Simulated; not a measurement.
# Screening in ZrO2 (P2_1/c)

How strongly does ZrO2 (P2_1/c) screen? Routes: perturbation theory, a sum over states and the RPA step of G0W0.

Main program and level: unnamed code; linear response on r2SCAN, plane waves, PAW.

## (1) Set-up

Symmetry: P2_1/c, No. 14, monoclinic system. The conventional cell has a = 5.149 Å, b = 5.202 Å, c = 5.323 Å, α = 90.00°, β = 99.16°, γ = 90.00°. Nearest to Zr lie 7 O at 2.05 to 2.27 Å. Nearest to O lie 4 Zr at 2.15 to 2.27 Å. Nearest to O lie 3 Zr at 2.05 to 2.16 Å. Farther neighbours and most contacts between anions are not listed.

The cell and positions come from the Crystallography Open Database and are kept as given unless a step says otherwise. The default PAW set here is soft_2. Its files were made with PBE.

## (2) Response to a homogeneous field

The response to a uniform field gives ε∞, a yardstick for the screening that GW builds on its mesh.

This step: dielectric response by perturbation theory, r2SCAN, plane waves, PAW.

Input file input.yaml:

```yaml
crystal:
  lattice:
    - [5.1487, 0.0, 0.0]
    - [0.0, 5.2023, 0.0]
    - [-0.8477618041, 0.0, 5.2551587544]
  atoms:
    - { symbol: Zr, position: [0.2762, 0.0397, 0.209] }
    - { symbol: Zr, position: [0.7238, 0.5397, 0.291] }
    - { symbol: Zr, position: [0.7238, 0.9603, 0.791] }
    - { symbol: Zr, position: [0.2762, 0.4603, 0.709] }
    - { symbol: O, position: [0.449, 0.7559, 0.4792] }
    - { symbol: O, position: [0.551, 0.2559, 0.0208] }
    - { symbol: O, position: [0.551, 0.2441, 0.5208] }
    - { symbol: O, position: [0.449, 0.7441, 0.9792] }
    - { symbol: O, position: [0.0694, 0.3315, 0.3463] }
    - { symbol: O, position: [0.9306, 0.8315, 0.1537] }
    - { symbol: O, position: [0.9306, 0.6685, 0.6537] }
    - { symbol: O, position: [0.0694, 0.1685, 0.8463] }
kpoints:
  mp_grid: { grid: [4, 4, 4] }
hamiltonian:
  xc: r2scan
scf:
  occupations: { method: fixed }
dielectric: {}
```

Command:

```sh
$ dft run input.yaml --threads 3 --pin off --max-ram 92160MiB --backend cuda --events-out ev --progress --plain --runs-dir out --devices 1 --max-vram 13GiB
```

Numbers of over 12 decimals in the logs are rounded to 6 here.

The log of the run:

```text
GPUs: using 1 of 1 available (devices: 1).
Engine: dft, x86_64-unknown-linux-gnu
Pseudopotentials: kind: paw
Pseudopotential: Zr, paw, valence charge 12, recommended cutoff 500 eV (meta_gga), Zr.paw
Pseudopotential: O, paw, valence charge 6, recommended cutoff 500 eV (meta_gga), O.paw
Functional definition: r2SCAN
  parameter k0 = 0.174
  parameter k1 = 0.065
  parameter a1 = 4.9479
  exchange = r2scan_x(k0 = k0, k1 = k1, a1 = a1)
  correlation = r2scan_c
device memory: the entry about to start is reckoned to put 3.4 GiB on a device that reports 46.6 GiB free (of which the cap on the GPU budget leaves the run 13.0 GiB)
GPU FFT provider: cuFFT
GPU libraries: cuBLAS 13.8.2, cuFFT 12.4.0, cuSOLVER 12.3.4
Crystal: 12 atoms, lattice volume = 140.760 Å³
Basis set: ecut = 500 eV, 3617 PW (Γ), exchange–correlation on 160×160×160 points (64 copies of the dense FFT grid, shifted against one another)
Bands: 60, of which v1, the nominal top of the filled ones, is band 48 counted from 1 (47 counted from 0)
Symmetry: 4 space group operations
k-points: 36 of 64 (irreducible under 1 space group operation, time reversal used)
Non-local potential: Zr, projectors of the file, l = 0: 3, l = 1: 2, l = 2: 2, l = 3: 2
Non-local potential: O, projectors of the file, l = 0: 2, l = 1: 2, l = 2: 1
PAW form: soft (Blöchl's): semilocal exchange-correlation on the pseudo side does not see the compensation charge
PAW frozen core: Zr, regenerated for the run's functional (the file was generated under x = pbe(κ = 0.804, μ = 0.219515), c = pbe(β = 0.066725))
PAW frozen core: O, regenerated for the run's functional (the file was generated under x = pbe(κ = 0.804, μ = 0.219515), c = pbe(β = 0.066725))
PAW one-centre angular grid: Zr, 590 points (default); XC on 160 Gauss nodes
PAW one-centre angular grid: O, 302 points (default); XC on 160 Gauss nodes
Initial density: superposition of atomic densities (neutral atoms: chi_scale 0, normalization atom), corrected by the library's trained network
Initial wavefunctions: pseudopotential atomic-orbital guess
GPU buffer pool allocated for 64000 grid points (all kernels)
GPU transforms: local potential and band sums: pruned to the plane-wave sphere, on 40×40×40
Functional: x = r2scan, c = r2scan; τ floored in thin density (d = 2e-4 eV/Å³)
SCF iter   1: F=—  HF=-21352.673828 eV  |F-HF|=—  |Δ(HF+E_count)|=         —  Δρ=1.41e-2  dr2=3.37e-1  dr2_τ=7.39e-1  ethr=1.77e-3  ⟨swp⟩=4.8  Hψ=6806  notcnv=0  defer=353
preconditioner: auto → Resta (q_TF=auto, 2.560 Å⁻¹)  ε∞=3.7  [insulator: Δε(μ)=4.483 eV  Ē_g=17.820 eV  n_scr=34 (ndim 8)  ℏωp=29.4 eV  f_vac=0.028  ε∞_Penn≈3.7]
SCF iter   2: F=—  HF=-21352.901224 eV  |F-HF|=—  |Δ(HF+E_count)|=   2.27e-1  Δρ=6.56e-3  dr2=2.60e-2  dr2_τ=1.29e-2  ethr=3.51e-4  ⟨swp⟩=2.0  Hψ=3710  notcnv=0  defer=344
SCF iter   3: F=—  HF=-21352.900625 eV  |F-HF|=—  |Δ(HF+E_count)|=   5.99e-4  Δρ=2.74e-3  dr2=5.55e-3  dr2_τ=7.56e-4  ethr=2.71e-5  ⟨swp⟩=2.7  Hψ=3723  notcnv=0  defer=360
SCF iter   4: F=—  HF=-21352.900821 eV  |F-HF|=—  |Δ(HF+E_count)|=   1.96e-4  Δρ=5.23e-4  dr2=2.36e-4  dr2_τ=5.01e-5  ethr=5.78e-6  ⟨swp⟩=2.1  Hψ=3552  notcnv=0  defer=360
SCF iter   5: F=—  HF=-21352.900731 eV  |F-HF|=—  |Δ(HF+E_count)|=   9.01e-5  Δρ=2.16e-4  dr2=5.47e-5  dr2_τ=1.00e-5  ethr=2.46e-7  ⟨swp⟩=2.0  Hψ=3140  notcnv=0  defer=351
SCF iter   6: F=—  HF=-21352.900731 eV  |F-HF|=—  |Δ(HF+E_count)|=   4.35e-7  Δρ=5.00e-5  dr2=3.39e-6  dr2_τ=2.79e-7  ethr=5.70e-8  ⟨swp⟩=2.0  Hψ=2810  notcnv=0  defer=220
SCF iter   7: F=—  HF=-21352.900710 eV  |F-HF|=—  |Δ(HF+E_count)|=   2.07e-5  Δρ=2.42e-5  dr2=8.54e-7  dr2_τ=5.33e-8  ethr=3.54e-9  ⟨swp⟩=2.2  Hψ=3600  notcnv=0  defer=217
SCF iter   8: F=—  HF=-21352.900710 eV  |F-HF|=—  |Δ(HF+E_count)|=   1.32e-7  Δρ=2.76e-6  dr2=9.52e-9  dr2_τ=1.26e-9  ethr=8.90e-10  ⟨swp⟩=2.0  Hψ=3095  notcnv=0  defer=217
SCF iter   9: F=—  HF=-21352.900710 eV  |F-HF|=—  |Δ(HF+E_count)|=  8.59e-10  Δρ=5.22e-7  dr2=3.27e-10  dr2_τ=3.97e-11  ethr=9.91e-12  ⟨swp⟩=2.0  Hψ=3191  notcnv=0  defer=217
SCF iter  10: F=-21352.900710 eV  HF=-21352.900710 eV  |F-HF|=3.64e-12  |Δ(HF+E_count)|=  8.37e-11  Δρ=1.11e-7  dr2=1.79e-11  dr2_τ=1.60e-12  ethr=1.00e-12  ⟨swp⟩=11.2  Hψ=7650  notcnv=0
SCF 1 converged in 10 iterations: F = -21352.900710 eV  dr2 = 1.79e-11
  greatest PAW one-centre occupation: 0.991 electrons in one spin orbital (limit 2), on the Zr atom at site 3 (counted from 0), in its partial waves of l = 1
the response reads at least the filled bands of the reference SCF and the lowest empty band at each k-point, and that SCF's band table does not vouch for those bands. The notice of the band table in this run's record says why
device memory: the entry about to start is reckoned to put 0.8 GiB on a device that reports 42.4 GiB free (of which the cap on the GPU budget leaves the run 12.9 GiB)
NSCF: frozen V_eff on 1 k-points
device memory: the entry about to start is reckoned to put 0.8 GiB on a device that reports 42.4 GiB free (of which the cap on the GPU budget leaves the run 12.9 GiB)
NSCF: frozen V_eff on 1 k-points
device memory: the entry about to start is reckoned to put 0.1 GiB (of the 0.2 GiB reckoned in all, the device holds 0.1 GiB already) on a device that reports 42.2 GiB free (of which the cap on the GPU budget leaves the run 12.9 GiB)
device memory: the entry about to start is reckoned to put 5.9 GiB (of the 6.0 GiB reckoned in all, the device holds 0.1 GiB already) on a device that reports 42.2 GiB free (of which the cap on the GPU budget leaves the run 12.9 GiB)
DFPT response loops at Γ: preconditioner auto → none (the input reference at scf.mixing.eps_inf says where Resta's filter doesn't serve); β = 0.50; Broyden in place of MSR1
── the response to a field inside a basis, on 4×4×4 k-points: an SCF that follows is theirs, and a resumed run solves both again ──
device memory: the entry about to start is reckoned to put 0.8 GiB on a device that reports 48.8 GiB free (of which the cap on the GPU budget leaves the run 12.9 GiB)
GPU FFT provider: cuFFT
GPU libraries: cuBLAS 13.8.2, cuFFT 12.4.0, cuSOLVER 12.3.4
Bands: 49, of which v1, the nominal top of the filled ones, is band 48 counted from 1 (47 counted from 0)
k-points: 16 of 64
Initial density: handed on by an earlier stage of this run
Initial wavefunctions: pseudopotential atomic-orbital guess (no wavefunctions were taken with the density)
GPU buffer pool allocated for 64000 grid points (all kernels)
GPU transforms: band sums: pruned to the plane-wave sphere, on 40×40×40
Eigensolver: Dense (16 Hₖ)
SCF iter   1: F=—  HF=-21352.637540 eV  |F-HF|=—  |Δ(HF+E_count)|=         —  Δρ=6.69e-4  dr2=1.30e-4  dr2_τ=2.35e-4  ethr=1.00e-1
preconditioner: auto → Resta (q_TF=auto, 2.560 Å⁻¹)  ε∞=4.3  [insulator: Δε(μ)=4.340 eV  Ē_g=16.269 eV  n_scr=34 (ndim 8)  ℏωp=29.4 eV  f_vac=0.027  ε∞_Penn≈4.3]
SCF iter   2: F=—  HF=-21352.637722 eV  |F-HF|=—  |Δ(HF+E_count)|=   1.82e-4  Δρ=3.53e-4  dr2=3.55e-5  dr2_τ=2.53e-5  ethr=1.36e-7
SCF iter   3: F=—  HF=-21352.637790 eV  |F-HF|=—  |Δ(HF+E_count)|=   6.87e-5  Δρ=8.53e-5  dr2=5.07e-6  dr2_τ=2.00e-6  ethr=3.70e-8
SCF iter   4: F=—  HF=-21352.637792 eV  |F-HF|=—  |Δ(HF+E_count)|=   1.22e-6  Δρ=1.65e-5  dr2=2.75e-7  dr2_τ=2.37e-8  ethr=5.28e-9
SCF iter   5: F=-21352.637792 eV  HF=-21352.637792 eV  |F-HF|=2.92e-8  |Δ(HF+E_count)|=   2.39e-7  Δρ=6.43e-6  dr2=4.20e-8  dr2_τ=8.92e-9  ethr=2.86e-10
SCF 1 converged in 5 iterations: F = -21352.637792 eV  dr2 = 4.20e-8
  greatest PAW one-centre occupation: 0.990 electrons in one spin orbital (limit 2), on the Zr atom at site 3 (counted from 0), in its partial waves of l = 1
device memory: the entry about to start is reckoned to put 0.1 GiB (of the 0.1 GiB reckoned in all, the device holds 0.1 GiB already) on a device that reports 48.1 GiB free (of which the cap on the GPU budget leaves the run 12.8 GiB)
device memory: the entry about to start is reckoned to put 4.2 GiB on a device that reports 46.5 GiB free (of which the cap on the GPU budget leaves the run 12.8 GiB)
DFPT response loops at Γ: mixed as the last ones told, above
SCF converged after 10 iterations
Free energy (F): -21352.900710 eV
Harris-Foulkes:  -21352.900710 eV  (|F-HF|=3.64e-12)
Internal energy: -21352.900710 eV  (E = F + TS)
E sigma→0 (E₀):  -21352.900710 eV
Fermi energy:    10.196326 eV
--- Per-component energies (eV) ---
  E_band       = -442.644547
  E_kinetic    = 2757.080938
  E_local      = -5078.380351  (includes V_loc(G=0)·N_el)
  E_nonlocal   = 678.204324
  E_hartree    = 1706.451623
  E_xc         = -1221.653899
  E_vxc        = -1704.961128  (∫ρ·V_xc dr)
  E_paw        = -13158.506758  (= ΣΔE_a)
  E_vpaw       = -611.467659  (= ΣTr[D̂ρ^β])
  E_aug_tail   = 0.008199  (compensation charges beyond the density's cutoff)
  E_vtau       = 103.967919  (kinetic-family band-sum trace: ∫τ·v_τ [+ j·A + Jᵃ·Aᵃ] dr)
  E_ewald      = -7035.190292
  E_core_change = -0.914494  (= ΣΔE_core)
  E_smearing   = -0.000000  (= −TS)
  E_closure    = 0.000000  (closes the sum)
  Σ components = -21352.900710   (vs F -21352.900710, Δ=0.00e0)
--- Band table (eV; the first three rows and the last of 36) ---
  k-point 0: bands = [... 44 lower, 9.5841, 9.6805, 9.9702, 10.1963, 14.7237, 15.0982, 15.3452, 15.6361, ... 8 higher]
  k-point 1: bands = [... 44 lower, 9.5595, 9.6098, 9.7997, 9.9595, 14.7839, 15.1073, 15.1230, 15.5481, ... 8 higher]
  k-point 2: bands = [... 44 lower, 9.4151, 9.4151, 9.7296, 9.7296, 14.9362, 14.9362, 15.2580, 15.2580, ... 8 higher]
  k-point 35: bands = [... 44 lower, 9.1780, 9.1780, 9.4927, 9.4927, 14.7822, 14.7822, 15.3296, 15.3296, ... 8 higher]
--- Dielectric response (ions clamped): 3 representative field directions + reference, inside a basis on a mesh of 64 k-points (Σ response iterations 18) ---
  ε∞ (high-frequency dielectric tensor):
        4.956591    -0.000000     0.134675
       -0.000000     4.978838     0.000000
        0.134675     0.000000     4.651749
  Born effective charges Z* (e; rows j = field, columns β = displacement):
    site 0:
         5.51289   -0.39928    0.19315
        -0.16632    5.51218    0.17962
         0.19907    0.36652    4.93669
    site 1:
         5.51289    0.39928    0.19315
         0.16632    5.51218   -0.17962
         0.19907   -0.36652    4.93669
    site 2:
         5.51289   -0.39928    0.19315
        -0.16632    5.51218    0.17962
         0.19907    0.36652    4.93669
    site 3:
         5.51289    0.39928    0.19315
         0.16632    5.51218   -0.17962
         0.19907   -0.36652    4.93669
    site 4:
        -2.47592    0.15749    0.01410
         0.20242   -2.80028    0.40409
        -0.01860    0.43785   -2.62051
    site 5:
        -2.47592   -0.15749    0.01410
        -0.20242   -2.80028   -0.40409
        -0.01860   -0.43785   -2.62051
    site 6:
        -2.47592    0.15749    0.01410
         0.20242   -2.80028    0.40409
        -0.01860    0.43785   -2.62051
    site 7:
        -2.47592   -0.15749    0.01410
        -0.20242   -2.80028   -0.40409
        -0.01860   -0.43785   -2.62051
    site 8:
        -3.03697    1.14541   -0.20725
         1.38402   -2.71190   -0.67698
        -0.18047   -0.71515   -2.31618
    site 9:
        -3.03697   -1.14541   -0.20725
        -1.38402   -2.71190    0.67698
        -0.18047    0.71515   -2.31618
    site 10:
        -3.03697    1.14541   -0.20725
         1.38402   -2.71190   -0.67698
        -0.18047   -0.71515   -2.31618
    site 11:
        -3.03697   -1.14541   -0.20725
        -1.38402   -2.71190    0.67698
        -0.18047    0.71515   -2.31618
  Z* charge neutrality: 1.016e-2 e pre-enforcement
  solved inside a basis spanned on kpoints, on 4×4×4 k-points, its susceptibility summed on 8×8×6: ε∞ is read to err by 1.9e-2, Z* by 2.1e-2 e (field_mesh: kpoints solves on kpoints); Z* is corrected for what the basis lacks
```

Elapsed: 1.8 min, on 1 × NVIDIA H100 80GB HBM3 (shared by 6 runs) with 3 threads of AMD EPYC 7R13 (Zen 3), shared host; peak memory 3.1 GiB.

Numbers from this step:

- stated error of ε∞: 0.019

One over ε∞ averages 0.21, somewhat under the quarter of exact exchange in PBE0.

High-frequency dielectric tensor:

```
4.96 0.00 0.13
0.00 4.98 0.00
0.13 0.00 4.65
```

Born effective charge (e), principal values of the symmetric part by kind of site:

| atom | atoms with these values | low | middle | high | mean |
| --- | --- | --- | --- | --- | --- |
| Zr1 | 4 | 4.72 | 5.44 | 5.80 | 5.32 |
| O5 | 4 | -3.17 | -2.50 | -2.23 | -2.63 |
| O9 | 4 | -4.21 | -2.65 | -1.21 | -2.69 |

In full for O9:

```
-3.04  1.15 -0.21
 1.38 -2.71 -0.68
-0.18 -0.72 -2.32
```

## (3) Independent-particle spectrum

The independent-particle spectrum shows where the oscillator strength lies, before excitons and local fields.

This step: independent-particle optics on r2SCAN, plane waves, PAW.

input.yaml, as its differences from that of step 2:

```diff
@@ -24,2 +24,4 @@
   occupations: { method: fixed }
-dielectric: {}
+  n_extra_bands: 96
+output:
+  optics: { e_range: [0, 25], de: 0.1, sigma: 0.2 }
```

The log of the run:

```text
[...]
GPUs: using 1 of 1 available (devices: 1).
[...]
GPU FFT provider: cuFFT
GPU libraries: cuBLAS 13.8.2, cuFFT 12.4.0, cuSOLVER 12.3.4
Crystal: 12 atoms, lattice volume = 140.760 Å³
Basis set: ecut = 500 eV, 3617 PW (Γ), exchange–correlation on 160×160×160 points (64 copies of the dense FFT grid, shifted against one another)
Bands: 144, of which v1, the nominal top of the filled ones, is band 48 counted from 1 (47 counted from 0)
Symmetry: 4 space group operations
[...]
k-points: 30 of 64
[...]
GPU buffer pool allocated for 64000 grid points (all kernels)
[...]
SCF iter   1: F=—  HF=-21352.674675 eV  |F-HF|=—  |Δ(HF+E_count)|=         —  Δρ=1.41e-2  dr2=3.36e-1  dr2_τ=7.37e-1  ethr=1.77e-3  ⟨swp⟩=4.0  Hψ=14744  notcnv=0  defer=2707
[...]
SCF iter  10: F=-21352.900710 eV  HF=-21352.900710 eV  |F-HF|=0.00e0  |Δ(HF+E_count)|=   1.43e-9  Δρ=6.73e-8  dr2=3.57e-12  dr2_τ=9.08e-13  ethr=1.00e-12  ⟨swp⟩=11.8  Hψ=33219  notcnv=0
SCF 1 converged in 10 iterations: F = -21352.900710 eV  dr2 = 3.57e-12
[...]
Optics k sum: 0 of 30 k-points
Optics k sum: 2 of 30 k-points
[...]
Optics k sum: 30 of 30 k-points
[...]
SCF converged after 10 iterations
Free energy (F): -21352.900710 eV
[...]
Internal energy: -21352.900710 eV  (E = F + TS)
E sigma→0 (E₀):  -21352.900710 eV
Fermi energy:    10.196327 eV
[...]
--- Band table (eV; the first three rows and the last of 30) ---
  k-point 0: bands = [... 44 lower, 9.5841, 9.6805, 9.9702, 10.1963, 14.7237, 15.0982, 15.3452, 15.6361, ... 92 higher]
  k-point 1: bands = [... 44 lower, 9.5595, 9.6098, 9.7997, 9.9595, 14.7839, 15.1073, 15.1230, 15.5481, ... 92 higher]
  k-point 2: bands = [... 44 lower, 9.4151, 9.4151, 9.7296, 9.7296, 14.9362, 14.9362, 15.2580, 15.2580, ... 92 higher]
  k-point 29: bands = [... 44 lower, 9.1780, 9.1780, 9.4927, 9.4927, 14.7822, 14.7822, 15.3296, 15.3296, ... 92 higher]
```

Wall time 1.8 min (1 × NVIDIA H100 80GB HBM3 (shared by 6 runs) with 3 threads); peak memory 3.2 GiB.

This step gave:

| Item | Value |
| --- | --- |
| ε∞ without local fields (xx, yy, zz) | 4.996, 4.981, 4.668 |
| electrons in the f-sum (xx, yy, zz) | 73.49, 73.36, 73.08 |
| bands in the explicit sum (the static value is completed to all bands) | 144 |

The sum gives ε∞ = 5.00, 4.98 and 4.67 without local fields.

The ε₂ has structure finer than the step of the table below, so its rows give means over 1 eV, whole bins alone (the curve runs from 0 to 25 eV). Peaks (eV: height): xx 7.0: 7.11, 9.3: 7.90; yy 9.3: 8.14; zz 9.3: 10.2.

Independent particles, no local fields, Gaussian width 0.2 eV. ε₂ against photon energy; means over each step:

| photon energy (eV) | xx | yy | zz |
| --- | --- | --- | --- |
| 3 | 0 | 0 | 0 |
| 4 | 0.00781 | 0.203 | 0.00423 |
| 5 | 1.66 | 1.97 | 0.750 |
| 6 | 5.29 | 4.89 | 4.04 |
| 7 | 6.60 | 5.67 | 4.32 |
| 8 | 5.79 | 6.25 | 5.60 |
| 9 | 7.41 | 7.80 | 9.05 |
| 10 | 6.79 | 6.48 | 7.48 |
| 11 | 4.22 | 3.65 | 4.24 |
| 12 | 2.16 | 2.36 | 2.07 |
| 13 | 1.29 | 1.72 | 1.16 |
| 14 | 1.01 | 1.04 | 0.663 |
| 15 | 1.04 | 0.872 | 0.734 |
| 16 | 0.856 | 0.930 | 0.783 |
| 17 | 0.832 | 0.948 | 0.833 |
| 18 | 0.929 | 1.06 | 0.983 |
| 19 | 1.15 | 1.09 | 1.33 |
| 20 | 1.37 | 1.14 | 1.27 |
| 21 | 1.41 | 1.39 | 1.51 |
| 22 | 1.36 | 1.52 | 1.75 |
| 23 | 1.47 | 1.53 | 1.63 |
| 24 | 1.19 | 1.27 | 1.23 |

(Part 1 of 2 ends here.)

[Paths, hosts, dates, memory and timing lines, banners, echoed tables and standing remarks are left out of the program output.]

[Logs are printed without paths, hosts, clocks, repeated set-up lines and the standing remarks that a program may print on its own settings, such as how far it seeks lower states.]

[Runs of the session that timed out or met a known fault of the program may be left out.]

[Cells called generated may have been cut or substituted from an entry of the Crystallography Open Database or the Materials Project.]

[Hosts, paths, dates, database ids (printed as entryN), source tags and the programs' standing remarks are cut or masked in the printed files.]
